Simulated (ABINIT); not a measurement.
Two runs on TiO2 (Rutile).

```
Ti O
1.0
     4.59220    0.00000    0.00000
     0.00000    4.59220    0.00000
     0.00000    0.00000    2.95740
Ti O
2 4
Cartesian
  0.0000 0.0000 0.0000
  2.2961 2.2961 1.4787
  1.4004 1.4004 0.0000
  0.8957 3.6965 1.4787
  3.1918 3.1918 0.0000
  3.6965 0.8957 1.4787
```

The cell and positions come from the Crystallography Open Database and are kept as given unless a step says otherwise.

The first (ABINIT, G0W0 on PBE, norm-conserving files, 4×4×4 mesh, 92 bands, screening to 103.4 eV, Godby-Needs plasmon pole) moved the gap on the mesh from 1.92 eV to 3.38 eV.

**Question.** What gap does the second give (ABINIT, evGW0 on PBE, norm-conserving files, 4×4×4 mesh, 92 bands, screening to 103.4 eV, Godby-Needs plasmon pole, carried to self-consistency)?

3.61 eV, that is +0.22 eV from the first. Updating the levels in G widens the gap a little.

The 4×4×4 mesh is coarse for this cell, which bears on the long-range parts of exchange and screening.

Measured cost of this study's runs, whether or not they are used above (ABINIT, PBE, TiO2, 6 atoms, cutoff 38 Ha), all on 4 MPI ranks of Arm Neoverse V2, shared host:

| run | k-mesh | bands | screening cutoff | frequencies | runs | wall time |
| --- | --- | --- | --- | --- | --- | --- |
| SCF | 4×4×8 | – | – | – | 1 | 64 s |
| states at fixed density | 4×4×4 | 100 | – | – | 1 | 57 s |
| screening | 4×4×4 | 92 | 3.8 Ha | plasmon pole | 1 | 2.3 min |
| G0W0 self-energy | 4×4×4 | 92 | 3.8 Ha | plasmon pole | 1 | 5.2 s |
| evGW0 self-energy, one cycle | 4×4×4 | 92 | 3.8 Ha | plasmon pole | 4 | 5 min each |

Each time is that of one step. Some steps read the files of earlier runs, which need not all be listed here.

[Paths, hosts, dates, memory and timing lines, banners, echoed tables and standing remarks are left out of the program output.]

[Logs are printed without paths, hosts, clocks, repeated set-up lines and the standing remarks that a program may print on its own settings, such as how far it seeks lower states.]

[Runs of the session that timed out or met a known fault of the program may be left out.]

[Hosts, paths, dates, database ids (printed as entryN), source tags and the programs' standing remarks are cut or masked in the printed files.]

[G0W0 gaps are taken among the corrected bands and points alone; a level outside them can change the order at an edge.]

[Where the unnamed code stands beside ABINIT at settings called matched, ABINIT's density can come from a denser mesh and the files from another edition; pairs whose starting gaps differed by over 0.03 eV were left out, so agreement reads better than it is.]
